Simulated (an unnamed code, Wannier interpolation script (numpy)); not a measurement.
# ZrH: Hall response under strain

Aim: follow the Hall conductivities of ZrH as the cell is strained.

Program: the unnamed code. Level of theory: LDA, plane waves, spinors with spin–orbit coupling; Wannier interpolation. Results are calculated unless marked as measured.

Report form: the programs' logs are mostly left out.

## (1) The structure

Symmetry: I-4m2, No. 119, tetragonal system. The conventional cell has a = 3.288 Å, b = 3.288 Å, c = 5.009 Å, α = 90.00°, β = 90.00°, γ = 90.00°. Nearest to Zr lie 4 H at 2.07 Å. Nearest to H lie 4 Zr at 2.07 Å. Farther neighbours are not listed.

The cell is taken from the Materials Project. The cell comes from a database of computed structures and need not be a phase that has been made.

## (2) The state with spin–orbit coupling, the unnamed code

Without spin–orbit coupling the spin Hall conductivity of a non-magnetic crystal vanishes, so the run uses two-component states. It also sets the energy scale for the windows of the Wannier step. A path through the zone is solved too, as a test for the model.

File input.yaml:

```yaml
crystal:
  lattice:
    - [-1.643908, 1.643908, 2.504399]
    - [1.643908, -1.643908, 2.504399]
    - [1.643908, 1.643908, -2.504399]
  atoms:
    - { symbol: Zr, position: [0.0, 0.0, 0.0] }
    - { symbol: H, position: [0.75, 0.25, 0.5] }
kpoints:
  mp_grid: { grid: [9, 9, 9] }
  band_path:
    path:
      - [0.0, 0.0, 0.0]
      - [0.0, 0.0, 0.5]
      - [0.25, 0.25, 0.25]
      - [0.0, 0.5, 0.0]
      - [0.0, 0.0, 0.0]
      - [0.5, 0.5, -0.5]
    npoints: 15
scf:
  occupations: { method: fermi_dirac, width: 0.05 }
  n_extra_bands: 17
  max_iter: 120
hamiltonian:
  xc: lda
magnetization:
  noncollinear: true
  spin_orbit: true
output:
  write_bands: true
  eigenvalues: true
checkpoint:
  write: ck
```

The run is started by

```bash
> dft run input.yaml --threads 4 --pin off --max-ram 9216MiB --backend cpu --events-out ev --progress --plain --runs-dir out
```

The job ended after 4.8 s (4 threads of Intel Xeon Platinum 8488C (Sapphire Rapids), shared host; peak memory 0.52 GiB).

This step gave:

```
Fermi energy : 11.80 eV
```

The run, held to time reversal, converged; its Fermi energy lies at 11.80 eV on this program's zero.

## (3) Overlaps and projections

The dense sums are done on a tight-binding model made from this coarse mesh. The frozen window covers the Fermi energy, where the model has to be best; the outer window reaches high to give the trial orbitals states to project on.

Trial orbitals: Zr 5s, Zr 5p, Zr 4d and H 1s (20 spinor functions). The windows are counted from the Fermi energy of the run before: outer to 43.8 eV above it, frozen to 3.0 eV.

input.yaml, the sections that differ from step 2:

```yaml
kpoints:
  mp_grid: { grid: [9, 9, 9] }
checkpoint:
  read: ck
output:
  wannier:
    kmesh: [6, 6, 6]
    projections:
      - { species: Zr, l: s, shell: 5 }
      - { species: Zr, l: p, shell: 5 }
      - { species: Zr, l: d, shell: 4 }
      - { species: H, l: s, shell: 1 }
    seedname: w
    disentanglement: { window: [3.88, 55.61], frozen_window: [3.88, 14.8] }
# crystal, scf, hamiltonian, magnetization: as in step 2
```

It took 14 s on 4 threads; peak memory 0.89 GiB; 37 s of CPU time.

The run wrote the overlaps, projections and energies for the next step.

## (4) Interpolation on dense meshes

The spin Berry curvature peaks sharply where spin–orbit coupling splits states near the Fermi energy, so the sum is repeated on finer meshes, and a temperature smooths the occupation step.

A script picks the subspace from the projections, lowers the spread by a short descent, and takes spin and orbital operators from the orthonormalised projections. Pairs of states closer than 0.02 eV are damped in the spin and orbital sums (the key broadening serves the optics alone). Meshes are rounded to multiples of the Wannier mesh, and the results are averaged over the point group, which imposes its zeros and equalities. The tops of the windows are set anew from the energies on the Wannier mesh. The key l_leaves_out drops the listed p shells from the orbital operator. 

File berry.in:

```
seed = w
model = projections
fermi_energy = 11.80205
temperature = 300
threads = 4
electrons = 5
meshes = 30 30 30  66 66 66  96 96 96
reduce_mesh = true
outer_window = 3.88 55.04
frozen_window = 3.88 14.80
subspace_iterations = 15
spread_steps = 150
start = atomic
l_leaves_out = 2  # p shells of the metals
broadening = 0.1
plane = -0.5 -0.5 -0.0  1 0 0  0 1 0
plane_points = 61
node_window = 0.2
node_mesh = 14
bands_file = bands.tsv
path = 0 0 0  0 -0 0.5  0.25 0.25 0.25  0 0.5 -0  0 0 0  0.5 0.5 -0.5
check_window = 1.5
```

The run is started by

```bash
> python berry.py berry.in
```

The job ended after 64 s (4 threads; peak memory 0.73 GiB).

Counting electrons on the dense mesh moves the Fermi energy by -21 meV from the typed one; the mesh and smearing of the self-consistent run and the miss of the model all enter. All sums of the script use the moved value.

The model follows the run's bands within 1.5 eV of the Fermi energy to 7.5 meV r.m.s. and 40 meV at worst, inside the 50 and 400 meV that were set as limits.

On the meshes from coarse to fine the spin Hall component z:xy at 300 K reads -74, -77 and -78 (hbar/e) S/cm. The last step changes it by under 1 %, so at the Fermi energy the sum has settled for this model.

T = 300 K, mesh [96, 96, 96]. Spin Hall conductivity against shift of the Fermi energy, zero at the neutral filling; values in (hbar/e) S/cm:

| shift of the Fermi energy (eV) | z:xy | x:yz | y:zx |
| --- | --- | --- | --- |
| -1.50 | 71.9 | 80.5 | 39.5 |
| -1.40 | 81.5 | 95.8 | 42.2 |
| -1.30 | 87.8 | 102 | 50.3 |
| -1.20 | 89.4 | 111 | 50.8 |
| -1.10 | 81.6 | 112 | 35.8 |
| -1.00 | 74.3 | 104 | 29.9 |
| -0.90 | 106 | 107 | 26.1 |
| -0.80 | 155 | 116 | 29.4 |
| -0.65 | -22.1 | 66.4 | 64 |
| -0.55 | -70.6 | -9.6 | 46.2 |
| -0.45 | -114 | -82.2 | -7 |
| -0.35 | -144 | -98.7 | -60.4 |
| -0.25 | -144 | -108 | -105 |
| -0.15 | -114 | -118 | -128 |
| -0.05 | -87.1 | -118 | -111 |
| 0.00 | -77.5 | -121 | -102 |
| 0.05 | -71 | -124 | -99.4 |
| 0.15 | -76.6 | -140 | -117 |
| 0.25 | -96.8 | -198 | -199 |
| 0.35 | -157 | -243 | -263 |
| 0.45 | -296 | -307 | -317 |
| 0.55 | -437 | -392 | -405 |
| 0.65 | -512 | -410 | -436 |
| 0.80 | -610 | -428 | -477 |
| 0.90 | -560 | -514 | -571 |
| 1.00 | -499 | -551 | -610 |
| 1.10 | -437 | -361 | -400 |
| 1.20 | -394 | -211 | -253 |
| 1.30 | -360 | -140 | -198 |
| 1.40 | -189 | -85.2 | -146 |
| 1.50 | -28.5 | -71.8 | -129 |

## (5) Self-consistent run, the unnamed code

The cell is changed (volume strain +0.060, counted from the unstrained cell), and the chain is run anew.

The cell differs from the one that the last finished run ended in (a 3.417 → 3.484 Å, b 3.417 → 3.484 Å, c 3.417 → 3.484 Å).

input.yaml, the sections that differ from step 3:

```yaml
crystal:
  lattice:
    - [-1.67614968, 1.67614968, 2.55351733]
    - [1.67614968, -1.67614968, 2.55351733]
    - [1.67614968, 1.67614968, -2.55351733]
  atoms:
    - { symbol: Zr, position: [0.0, 0.0, 0.0] }
    - { symbol: H, position: [0.75, 0.25, 0.5] }
kpoints:
  mp_grid: { grid: [9, 9, 9] }
  band_path:
    path:
      - [0.0, 0.0, 0.0]
      - [0.0, 0.0, 0.5]
      - [0.25, 0.25, 0.25]
      - [0.0, 0.5, 0.0]
      - [0.0, 0.0, 0.0]
      - [0.5, 0.5, -0.5]
    npoints: 15
output:
  write_bands: true
  eigenvalues: true
checkpoint:
  write: ck
# scf, hamiltonian, magnetization: as in step 3
```

The run is started by

```bash
> dft run input.yaml --threads 4 --pin off --max-ram 9216MiB --backend cpu --events-out ev --progress --plain --runs-dir out
```

Wall time 3.6 s (4 threads); peak memory 0.53 GiB; 13 s of CPU time.

Read from the output:

```
Fermi energy : 10.99 eV
```

The run, held to time reversal, converged; its Fermi energy lies at 10.99 eV on this program's zero.

## (6) The Wannier set

The Wannier step is made anew for this run.

Trial orbitals: Zr 5s, Zr 5p, Zr 4d and H 1s (20 spinor functions). The windows are counted from the Fermi energy of the run before: outer to 42.1 eV above it, frozen to 3.0 eV.

input.yaml, the sections that differ from step 5:

```yaml
kpoints:
  mp_grid: { grid: [9, 9, 9] }
checkpoint:
  read: ck
output:
  wannier:
    kmesh: [6, 6, 6]
    projections:
      - { species: Zr, l: s, shell: 5 }
      - { species: Zr, l: p, shell: 5 }
      - { species: Zr, l: d, shell: 4 }
      - { species: H, l: s, shell: 1 }
    seedname: w
    disentanglement: { window: [3.26, 53.13], frozen_window: [3.26, 13.99] }
# crystal, scf, hamiltonian, magnetization: as in step 5
```

It took 14 s on 4 threads; peak memory 0.9 GiB; 37 s of CPU time.

The run wrote the overlaps, projections and energies for the next step.

## (7) Sums over the zone

The script again builds its own model from the overlaps and sums it.

File berry.in:

```
seed = w
model = projections
fermi_energy = 10.99310
temperature = 300
threads = 4
electrons = 5
meshes = 30 30 30  66 66 66  96 96 96
reduce_mesh = true
outer_window = 3.26 52.72
frozen_window = 3.26 13.99
subspace_iterations = 15
spread_steps = 150
start = atomic
broadening = 0.2
plane = -0.5 -0.5 -0.0  1 0 0  0 1 0
plane_points = 61
node_window = 0.2
node_mesh = 14
bands_file = bands.tsv
path = 0 0 0  0 -0 0.5  0.25 0.25 0.25  -0 0.5 0  0 0 0  0.5 0.5 -0.5
check_window = 1.5
```

The run is started by

```bash
> python berry.py berry.in
```

Wall time 70 s (4 threads); peak memory 0.73 GiB; 2.8 min of CPU time.

The model follows the run's bands within 1.5 eV of the Fermi energy to 4.9 meV r.m.s. and 27 meV at worst, inside the 50 and 400 meV that were set as limits.

On the meshes from coarse to fine the spin Hall component z:xy at 300 K reads -63, -56 and -55 (hbar/e) S/cm. The last step changes it by under 1 %.

## (8) Self-consistent run, the unnamed code

The cell is changed (volume strain -0.030, counted from the unstrained cell), and the chain is run anew.

The cell differs from the one that the last finished run ended in (a 3.484 → 3.383 Å, b 3.484 → 3.383 Å, c 3.484 → 3.383 Å).

input.yaml, the sections that differ from step 6:

```yaml
crystal:
  lattice:
    - [-1.62730173, 1.62730173, 2.47910031]
    - [1.62730173, -1.62730173, 2.47910031]
    - [1.62730173, 1.62730173, -2.47910031]
  atoms:
    - { symbol: Zr, position: [0.0, 0.0, 0.0] }
    - { symbol: H, position: [0.75, 0.25, 0.5] }
kpoints:
  mp_grid: { grid: [9, 9, 9] }
  band_path:
    path:
      - [0.0, 0.0, 0.0]
      - [0.0, 0.0, 0.5]
      - [0.25, 0.25, 0.25]
      - [0.0, 0.5, 0.0]
      - [0.0, 0.0, 0.0]
      - [0.5, 0.5, -0.5]
    npoints: 15
output:
  write_bands: true
  eigenvalues: true
checkpoint:
  write: ck
# scf, hamiltonian, magnetization: as in step 6
```

The run is started by

```bash
> dft run input.yaml --threads 4 --pin off --max-ram 9216MiB --backend cpu --events-out ev --progress --plain --runs-dir out
```

Run time: 3.2 s. Hardware: 4 threads; peak memory 0.53 GiB; 11 s of CPU time.

Numbers from this step:

| Item | Value |
| --- | --- |
| Fermi energy | 12.24 eV |

The run, held to time reversal, converged; its Fermi energy lies at 12.24 eV on this program's zero.

## (9) Wannier functions

Trial orbitals: Zr 5s, Zr 5p, Zr 4d and H 1s (20 spinor functions). The windows are counted from the Fermi energy of the run before: outer to 44.7 eV above it, frozen to 3.0 eV.

input.yaml, the sections that differ from step 8:

```yaml
kpoints:
  mp_grid: { grid: [9, 9, 9] }
checkpoint:
  read: ck
output:
  wannier:
    kmesh: [6, 6, 6]
    projections:
      - { species: Zr, l: s, shell: 5 }
      - { species: Zr, l: p, shell: 5 }
      - { species: Zr, l: d, shell: 4 }
      - { species: H, l: s, shell: 1 }
    seedname: w
    disentanglement: { window: [4.22, 56.94], frozen_window: [4.22, 15.24] }
# crystal, scf, hamiltonian, magnetization: as in step 8
```

Wall time 14 s (4 threads); peak memory 0.88 GiB; 37 s of CPU time.

The run wrote the overlaps, projections and energies for the next step.

## (10) Sums over the zone

File berry.in:

```
seed = w
model = projections
fermi_energy = 12.24156
temperature = 300
threads = 4
electrons = 5
meshes = 30 30 30  66 66 66  96 96 96
reduce_mesh = true
outer_window = 4.22 56.28
frozen_window = 4.22 15.24
subspace_iterations = 15
spread_steps = 150
start = atomic
l_leaves_out = 2  # p shells of the metals
broadening = 0.05
plane = -0.5 -0.5 -0.0  1 0 0  0 1 0
plane_points = 61
node_window = 0.2
node_mesh = 14
bands_file = bands.tsv
path = 0 0 0  -0 0 0.5  0.25 0.25 0.25  -0 0.5 0  0 0 0  0.5 0.5 -0.5
check_window = 1.5
```

The run is started by

```bash
> python berry.py berry.in
```

Run time: 72 s. Hardware: 4 threads; peak memory 0.73 GiB.

Counting electrons on the dense mesh moves the Fermi energy by -23 meV from the typed one; the mesh and smearing of the self-consistent run and the miss of the model all enter. All sums of the script use the moved value.

The model follows the run's bands within 1.5 eV of the Fermi energy to 9.0 meV r.m.s. and 68 meV at worst, inside the 50 and 400 meV that were set as limits.

On the meshes from coarse to fine the spin Hall component z:xy at 300 K reads -90, -89 and -90 (hbar/e) S/cm. The last step changes it by about 1 %, so at the Fermi energy the sum has settled for this model.

## (11) Side by side

| run | spin Hall conductivity ((hbar/e) S/cm) | miss along the path near the Fermi energy, r.m.s. (eV) | core-minutes |
| --- | --- | --- | --- |
| unstrained | -78 | 0.00748 | 5.5 |
| volume strain +0.060 | -55 | 0.00488 | 5.8 |
| volume strain -0.030 | -90 | 0.00903 | 5.9 |

The runs together, line z:xy. The spin Hall conductivity, z:xy by shift of the Fermi energy, zero at the neutral filling; values in (hbar/e) S/cm:

| shift of the Fermi energy (eV) | unstrained | volume strain +0.060 | volume strain -0.030 |
| --- | --- | --- | --- |
| -1.50 | 71.9 | 41.2 | 76.1 |
| -1.40 | 81.5 | 54.1 | 85.8 |
| -1.35 | 85.4 | 61.9 | 88.7 |
| -1.25 | 89.4 | 79.4 | 89.1 |
| -1.20 | 89.4 | 86.4 | 89 |
| -1.10 | 81.6 | 88.9 | 82.4 |
| -1.00 | 74.3 | 74.2 | 82.3 |
| -0.95 | 81.3 | 69.9 | 98 |
| -0.85 | 153 | 98.2 | 169 |
| -0.75 | 87.1 | 85.4 | 90.9 |
| -0.70 | 20.7 | 27.6 | 32.1 |
| -0.60 | -49.2 | -44.2 | -51.1 |
| -0.55 | -70.6 | -69.4 | -85.7 |
| -0.45 | -114 | -114 | -136 |
| -0.35 | -144 | -131 | -152 |
| -0.30 | -150 | -130 | -150 |
| -0.20 | -130 | -103 | -132 |
| -0.10 | -99.3 | -70.7 | -109 |
| -0.05 | -87.1 | -59.4 | -98.6 |
| 0.00 | -77.5 | -55.2 | -90.1 |
| 0.05 | -71 | -57.9 | -82.3 |
| 0.10 | -71 | -63.2 | -76.8 |
| 0.20 | -85.1 | -77.5 | -85.9 |
| 0.30 | -118 | -126 | -122 |
| 0.35 | -157 | -178 | -159 |
| 0.45 | -296 | -348 | -290 |
| 0.55 | -437 | -496 | -442 |
| 0.60 | -480 | -532 | -477 |
| 0.70 | -544 | -602 | -516 |
| 0.75 | -583 | -642 | -548 |
| 0.85 | -596 | -597 | -596 |
| 0.95 | -525 | -519 | -535 |
| 1.00 | -499 | -483 | -510 |
| 1.10 | -437 | -415 | -477 |
| 1.20 | -394 | -387 | -423 |
| 1.25 | -387 | -337 | -409 |
| 1.35 | -292 | -140 | -338 |
| 1.40 | -189 | -67.4 | -254 |
| 1.50 | -28.5 | 12.6 | -88.6 |

The three components z:xy, x:yz and y:zx, in (ħ/e) S/cm:

| run | z:xy | x:yz | y:zx |
| --- | --- | --- | --- |
| unstrained | -78 | -121 | -102 |
| volume strain +0.060 | -55 | -129 | -99 |
| volume strain -0.030 | -90 | -128 | -110 |

## (12) What came out

| Property | Result |
| --- | --- |
| spin Hall conductivity z:xy, unstrained | -78 (hbar/e) S/cm |
| spin Hall conductivity z:xy, volume strain +0.060 | -55 (hbar/e) S/cm |
| spin Hall conductivity z:xy, volume strain -0.030 | -90 (hbar/e) S/cm |

In words: The component that moves most, z:xy, spans -90 to -55 (ħ/e) S/cm over the 3 runs whose values stand. Atoms moved with the cell and were not relaxed. The key l_leaves_out is set in some of the runs alone, so the orbital Hall values in their logs rest on different operators. Only the intrinsic part is computed; wherever there are carriers, scattering adds side-jump and skew parts of either sign. The cell comes from a database of computed structures and need not be a phase that has been made.

[Logs and program files are shortened in this print: banners, set-up blocks, solver, clock and traceback lines can be left out without a mark of their own.]

[Logs are printed without paths, hosts, clocks, repeated set-up lines and the standing remarks that a program may print on its own settings, such as how far it seeks lower states.]

[Hosts, paths, dates, database ids (printed as entryN), source tags and the programs' standing remarks are cut or masked in the printed files.]

[Where a cell is said to come from a database of computed structures, the database is the Materials Project.]

[Lattice constants of own cells that a recipe calls measured were typed without a cited source.]
